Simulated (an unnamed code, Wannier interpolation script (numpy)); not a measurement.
## Strain and the Hall conductivities of CoO

Aim: follow the Hall conductivities of CoO as the cell is strained.

Program: the unnamed code. Level of theory: PBE, plane waves, spinors with spin–orbit coupling; Wannier interpolation. Results are calculated unless marked as measured.

Report form: the programs' logs are mostly left out.

## 1. Set-up

The structure is tetragonal, space group I4/mmm (No. 139). The conventional cell has a = 3.016 Å, b = 3.016 Å, c = 4.214 Å, α = 90.00°, β = 90.00°, γ = 90.00°. Nearest to Co lie 6 O at 2.11 to 2.13 Å. O has 6 Co at 2.11 to 2.13 Å nearest. Farther neighbours and most contacts between anions are not listed.

The cell is taken from the Crystallography Open Database. 

## 2. Self-consistent run, the unnamed code

Anomalous and spin Hall currents need spin–orbit coupling here, so the states are spinors from the start. The run fixes the density and the energy scale for the windows of the Wannier step. With the coupling on, the direction of the moments lowers the symmetry and decides which components may be finite. A path through the zone is solved too, as a test for the model.

Starting order: parallel moments, majority spin along (0.00, 0.00, 1.00).

input.yaml

```yaml
crystal:
  lattice:
    - [-1.508, 1.508, 2.1072475377]
    - [1.508, -1.508, 2.1072475377]
    - [1.508, 1.508, -2.1072475377]
  atoms:
    - { symbol: Co, position: [0.0, 0.0, 0.0], spin: 3.0, spin_axis: [0.0, 0.0, 1.0] }
    - { symbol: O, position: [0.5, 0.5, 0.0] }
kpoints:
  mp_grid: { grid: [10, 10, 10] }
  band_path:
    path:
      - [0.0, 0.0, 0.0]
      - [0.0, 0.0, 0.5]
      - [0.25, 0.25, 0.25]
      - [0.0, 0.5, 0.0]
      - [0.0, 0.0, 0.0]
      - [0.5, 0.5, -0.5]
    npoints: 15
scf:
  occupations: { method: fermi_dirac, width: 0.05 }
  n_extra_bands: 7
  max_iter: 120
hamiltonian:
  xc: pbe
  pseudopotentials: { kind: nc_fr }
magnetization:
  noncollinear: true
  spin_orbit: true
basis:
  ecutwfc: 1040.0
output:
  write_bands: true
  eigenvalues: true
checkpoint:
  write: ck
```

Command:

```bash
$ dft run input.yaml --threads 2 --pin off --max-ram 5120MiB --backend cpu --events-out ev --progress --plain --runs-dir out
```

Elapsed: 73 s, on 2 threads of Arm Neoverse N1, shared host; peak memory 0.54 GiB; 2.4 min of CPU time.

Numbers from this step:

```yaml
fermi_energy: 14.34 eV
magnetization: 2.966 μB
```

The run ends ferromagnetic, in the typed pattern.

The cutoff lies under the one recommended for these potentials, to save time; total energies need not be converged at it.

## 3. The Wannier set

The dense sums are done on a tight-binding model made from this coarse mesh. The frozen window covers the Fermi energy, where the model has to be best; the outer window reaches high to give the trial orbitals states to project on.

Trial orbitals: Co 4s, Co 3d, O 2s and O 2p (20 spinor functions). The windows are counted from the Fermi energy of the run before: outer to 14.1 eV above it, frozen to 1.1 eV.

input.yaml, the sections that differ from step 2:

```yaml
kpoints:
  mp_grid: { grid: [10, 10, 10] }
checkpoint:
  read: ck
  post_process_only: true
output:
  wannier:
    kmesh: [6, 6, 6]
    projections:
      - { species: Co, l: s, shell: 4 }
      - { species: Co, l: d, shell: 3 }
      - { species: O, l: s, shell: 2 }
      - { species: O, l: p, shell: 2 }
    seedname: w
    disentanglement:
      window: [-6.11, 28.48]
      frozen_window: [-6.11, 15.49]
      conv_tol: 1.0e-07
      mix: 0.5
    minimise: true
    conv_tol: 1.0e-05
    max_iter: 1500
    write_tb: true
    ahc: { kmesh: [18, 18, 18], sigma_tolerance_s_per_cm: 50.0 }
# crystal, scf, hamiltonian, magnetization, basis: as in step 2
```

The job ended after 1.9 min (2 threads; peak memory 0.77 GiB).

Numbers from this step:

```yaml
gauge_invariant_spread: 10.68 Å²
total_spread: 11.98 Å²
line_searches_of_the_spread: 43
subspace_iterations: 25
mean_miss_of_frozen_states_between_mesh_points: 9.93e-4 eV
```

The run warns that some states missed the solver's threshold; the test on the path below shows whether that reached the model.

## 4. Interpolation on dense meshes

The Berry curvature peaks sharply where spin–orbit coupling splits states near the Fermi energy, so the sum is repeated on finer meshes, and a temperature smooths the occupation step.

A script picks the subspace from the projections, lowers the spread by a short descent, and takes spin and orbital operators from the orthonormalised projections. Pairs of states closer than 0.02 eV are damped in the spin and orbital sums (the key broadening serves the optics alone). Meshes are rounded to multiples of the Wannier mesh, and the results are averaged over the point group, which imposes its zeros and equalities. The tops of the windows are set anew from the energies on the Wannier mesh. Vectors are given as (σ_yz, σ_zx, σ_xy). The axis is that of the majority spin, which the programs print as a positive magnetization (up less down electrons); the magnetic moment of electrons points against their spin, so papers that count along it give the other sign.

berry.in

```
seed = w
model = projections
fermi_energy = 14.34462
temperature = 200
threads = 2
electrons = 15
moments = -0.000 -0.000 2.535  0.000 0.000 0.663
meshes = 30 30 30  60 60 60  90 90 90
reduce_mesh = true
outer_window = -6.11 28.38
frozen_window = -6.11 15.74
subspace_iterations = 15
spread_steps = 150
start = atomic
broadening = 0.05
plane = -0.0 -0.5 -0.5  0 1 0  0 0 1
plane_points = 61
node_window = 0.2
node_mesh = 14
tight_binding_limit = true
bands_file = bands.tsv
path = 0 0 0  0 -0 0.5  0.25 0.25 0.25  -0 0.5 0  0 0 0  0.5 0.5 -0.5
check_window = 1.4
```

Command:

```bash
$ python berry.py berry.in
```

It took 2 min on 2 threads; peak memory 0.31 GiB.

The model follows the run's bands within 1.4 eV of the Fermi energy to 7.2 meV r.m.s. and 60 meV at worst, inside the 50 and 400 meV that were set as limits.

On the meshes from coarse to fine the Hall conductivity along the spin axis at 200 K reads -832, -833 and -832 S/cm. The last step changes it by under 1 %, so at the Fermi energy the sum has settled for this model.

On the meshes from coarse to fine the spin Hall component z:xy at 200 K reads -422, -422 and -422 (hbar/e) S/cm. The last step changes it by under 1 %, so at the Fermi energy the sum has settled for this model.

T = 200 K, mesh [90, 90, 90]; the frozen window ends at +1.4 eV, and values beyond are untested. Anomalous Hall conductivity, xy against shift of the Fermi energy, zero at the neutral filling:

```csv
shift of the Fermi energy (eV),"anomalous Hall conductivity, xy (S/cm)"
-1.50,-16.2
-1.40,-12.6
-1.30,-30.8
-1.20,-18.3
-1.10,44.6
-1.00,68.6
-0.90,5.9
-0.80,-41.3
-0.65,-3.7
-0.55,6.6
-0.45,41
-0.35,166
-0.25,132
-0.15,-157
-0.05,-517
0.00,-832
0.05,-896
0.15,-369
0.25,4.3
0.35,21.9
0.45,26.4
0.55,30.9
0.65,35.9
0.80,53.7
0.90,62.8
1.00,84.1
1.10,147
1.20,62.8
1.30,49.6
1.40,106
1.50,66.8
```

T = 200 K, mesh [90, 90, 90]; the frozen window ends at +1.4 eV, and values beyond are untested. The spin Hall conductivity, z:xy by shift of the Fermi energy, zero at the neutral filling:

shift of the Fermi energy (eV), spin Hall conductivity, z:xy ((hbar/e) S/cm) and a bar from the least value:
```
    -1.50        -25 #########################
    -1.40        -25 #########################
    -1.35        -28 #########################
    -1.25        -21 #########################
    -1.20        -16 #########################
    -1.10         20 ###########################
    -1.00         33 ############################
    -0.95         30 ############################
    -0.85         11 ###########################
    -0.75         -4 ##########################
    -0.70         -7 ##########################
    -0.60         -5 ##########################
    -0.55          2 ##########################
    -0.45         30 ############################
    -0.35         64 ##############################
    -0.30         45 #############################
    -0.20        -61 #######################
    -0.10       -198 ###############
    -0.05       -266 ###########
     0.00       -422 ##
     0.05       -456 
     0.10       -339 #######
     0.20        -62 #######################
     0.30          3 ##########################
     0.35          5 ###########################
     0.45          7 ###########################
     0.55          8 ###########################
     0.60         10 ###########################
     0.70         13 ###########################
     0.75         14 ###########################
     0.85         19 ###########################
     0.95         25 ############################
     1.00         28 ############################
     1.10         35 ############################
     1.20         16 ###########################
     1.25         12 ###########################
     1.35          6 ###########################
     1.40          6 ###########################
     1.50         -1 ##########################
```

## 5. The state with spin–orbit coupling, the unnamed code

The cell is changed (volume strain -0.030, counted from the unstrained cell), and the chain is run anew.

Starting order: parallel moments, majority spin along (0.00, 0.00, 1.00).

The cell differs from the one that the last finished run ended in (a 2.998 → 2.968 Å, b 2.998 → 2.968 Å, c 2.998 → 2.968 Å).

input.yaml, the sections that differ from step 3:

```yaml
crystal:
  lattice:
    - [-1.49276664, 1.49276664, 2.08596075]
    - [1.49276664, -1.49276664, 2.08596075]
    - [1.49276664, 1.49276664, -2.08596075]
  atoms:
    - { symbol: Co, position: [0.0, 0.0, 0.0], spin: 3.0, spin_axis: [0.0, 0.0, 1.0] }
    - { symbol: O, position: [0.5, 0.5, 0.0] }
kpoints:
  mp_grid: { grid: [10, 10, 10] }
  band_path:
    path:
      - [0.0, 0.0, 0.0]
      - [0.0, 0.0, 0.5]
      - [0.25, 0.25, 0.25]
      - [0.0, 0.5, 0.0]
      - [0.0, 0.0, 0.0]
      - [0.5, 0.5, -0.5]
    npoints: 15
output:
  write_bands: true
  eigenvalues: true
checkpoint:
  write: ck
# scf, hamiltonian, magnetization, basis: as in step 3
```

Command:

```bash
$ dft run input.yaml --threads 2 --pin off --max-ram 5120MiB --backend cpu --events-out ev --progress --plain --runs-dir out
```

Wall time 74 s (2 threads); peak memory 0.53 GiB.

This step gave:

```yaml
fermi_energy: 14.97 eV
magnetization: 2.928 μB
```

The run ends ferromagnetic, in the typed pattern.

## 6. Overlaps and projections

The Wannier step is made anew for this run.

Trial orbitals: Co 4s, Co 3d, O 2s and O 2p (20 spinor functions). The windows are counted from the Fermi energy of the run before: outer to 14.4 eV above it, frozen to 1.3 eV.

input.yaml, the sections that differ from step 5:

```yaml
kpoints:
  mp_grid: { grid: [10, 10, 10] }
checkpoint:
  read: ck
  post_process_only: true
output:
  wannier:
    kmesh: [6, 6, 6]
    projections:
      - { species: Co, l: s, shell: 4 }
      - { species: Co, l: d, shell: 3 }
      - { species: O, l: s, shell: 2 }
      - { species: O, l: p, shell: 2 }
    seedname: w
    disentanglement: { window: [-5.76, 29.34], frozen_window: [-5.76, 16.28] }
# crystal, scf, hamiltonian, magnetization, basis: as in step 5
```

Elapsed: 75 s, on 2 threads; peak memory 0.76 GiB.

The run warns that some states missed the solver's threshold; the test on the path below shows whether that reached the model.

The run wrote the overlaps, projections and energies for the next step.

## 7. Interpolation on dense meshes

The script again builds its own model from the overlaps and sums it.

berry.in

```
seed = w
model = projections
fermi_energy = 14.97082
temperature = 200
threads = 2
electrons = 15
moments = 0.000 0.000 2.511  -0.000 -0.000 0.684
meshes = 30 30 30  60 60 60  90 90 90
reduce_mesh = true
outer_window = -5.76 29.22
frozen_window = -5.76 16.53
subspace_iterations = 15
spread_steps = 150
start = atomic
broadening = 0.2
plane = -0.5 -0.0 -0.5  1 0 0  0 0 1
plane_points = 61
node_window = 0.2
node_mesh = 14
tight_binding_limit = true
bands_file = bands.tsv
path = 0 0 0  0 -0 0.5  0.25 0.25 0.25  -0 0.5 0  0 0 0  0.5 0.5 -0.5
check_window = 1.5
```

Command:

```bash
$ python berry.py berry.in
```

Elapsed: 2 min, on 2 threads; peak memory 0.29 GiB; 3.6 min of CPU time.

The model follows the run's bands within 1.5 eV of the Fermi energy to 6.7 meV r.m.s. and 60 meV at worst, inside the 50 and 400 meV that were set as limits.

On the meshes from coarse to fine the Hall conductivity along the spin axis at 200 K reads -831, -832 and -828 S/cm. The last step changes it by under 1 %, so at the Fermi energy the sum has settled for this model.

On the meshes from coarse to fine the spin Hall component z:xy at 200 K reads -428, -428 and -428 (hbar/e) S/cm. The last step changes it by under 1 %, so at the Fermi energy the sum has settled for this model.

## 8. The other members

The remaining members follow the same steps, on meshes that follow the cell. Their meshes and the values on the three meshes of the zone sum are listed; a run whose values don't stand shows the reason.

```csv
run,SCF mesh,Wannier mesh,finest sum,net moment (μB),"Hall value where the run is magnetic, else spin Hall, on the three meshes"
axial strain -0.040,10×10×10,6×6×6,90×90×90,2.92,"8, 4, 5"
axial strain +0.040,10×10×10,7×7×7,77×77×77,2.94,"-911, -908, -907"
axial strain +0.020,10×10×10,6×6×6,90×90×90,2.96,"-1009, -999, -1008"
```

## 9. Trends

```csv
run,Hall conductivity along the spin axis (S/cm),spin Hall conductivity ((hbar/e) S/cm),"miss along the path near the Fermi energy, r.m.s. (eV)",core-minutes
unstrained,-832,-422,0.00724,10
volume strain -0.030,-828,-428,0.00670,9.0
axial strain -0.040,5,-36,0.00527,10
axial strain +0.040,-907,-521,0.00467,8.5
axial strain +0.020,-1008,-527,0.00541,8.7
```

The runs together. Table of anomalous Hall conductivity by shift of the Fermi energy, zero at the neutral filling:

```csv
shift of the Fermi energy (eV),unstrained (S/cm),volume strain -0.030 (S/cm),axial strain -0.040 (S/cm),axial strain +0.040 (S/cm),axial strain +0.020 (S/cm)
-1.50,-16.2,-10.8,-87.8,6.8,29.7
-1.35,8.2,-15.2,-37.8,-4.3,24.4
-1.20,-18.3,18.8,5.1,-37.5,-2.3
-1.05,65.6,81.6,66.3,-6.4,59
-0.90,5.9,4.2,12.1,-53.1,35.4
-0.75,-31,12.2,-35.5,-94.7,-79.4
-0.60,7.7,31.8,-18.3,-129,-72.9
-0.45,41,103,63.2,-137,-55
-0.30,190,118,-183,-133,184
-0.15,-157,-114,76.1,-179,-114
0.00,-832,-828,5.4,-907,-1008
0.15,-369,-392,-362,-234,-408
0.30,18.6,20.5,-134,8.3,22.8
0.45,26.4,26.5,5.4,18.8,26.7
0.60,34.3,36.4,-11.8,28.2,34.7
0.75,42.2,45.6,21,37.6,40.7
0.90,62.8,61.5,61.7,51.4,52.5
1.05,175,113,133,82.9,83
1.20,62.8,91,42.2,95,57
1.35,69.4,119,32.4,170,28
1.50,66.8,135,47.7,22.7,8.1
```

## 10. Results

| Property | Result |
| --- | --- |
| Hall conductivity along the spin axis, unstrained | -832 S/cm |
| Hall conductivity along the spin axis, volume strain -0.030 | -828 S/cm |
| Hall conductivity along the spin axis, axial strain -0.040 | 5 S/cm, in doubt |
| Hall conductivity along the spin axis, axial strain +0.040 | -907 S/cm |
| Hall conductivity along the spin axis, axial strain +0.020 | -1008 S/cm |

**Reading.** The Hall conductivity along the spin axis spans -1008 to 5, but some of these values are in doubt, so no trend is shown. Atoms moved with the cell and were not relaxed. In doubt for axial strain -0.040: the Hall value (on the coarsest mesh the averaging over the point group removed a part that isn't small against it). The net moments of the self-consistent runs, an atom, are 1.48 μB (unstrained), 1.46 μB (volume strain -0.030), 1.46 μB (axial strain -0.040), 1.47 μB (axial strain +0.040) and 1.48 μB (axial strain +0.020). The last mesh step of the sums reaches 8.6 S/cm, and differences under that aren't resolved. Some of the Wannier steps also ran the program's own minimisation, which adds to their cost and isn't used in the sums. Axial strain changes the main axis by the stated share at fixed volume. Only the intrinsic part is computed; wherever there are carriers, scattering adds side-jump and skew parts of either sign. The typed magnetic state was kept; it was not shown to be the lowest, and a real sample may order otherwise. Without a Hubbard U, semilocal functionals describe the d shells of such compounds poorly.

[Logs and program files are shortened in this print: banners, set-up blocks, solver, clock and traceback lines can be left out without a mark of their own.]

[Logs are printed without paths, hosts, clocks, repeated set-up lines and the standing remarks that a program may print on its own settings, such as how far it seeks lower states.]

[Hosts, paths, dates, database ids (printed as entryN), source tags and the programs' standing remarks are cut or masked in the printed files.]

[Where a cell is said to come from a database of computed structures, the database is the Materials Project.]

[Lattice constants of own cells that a recipe calls measured were typed without a cited source.]
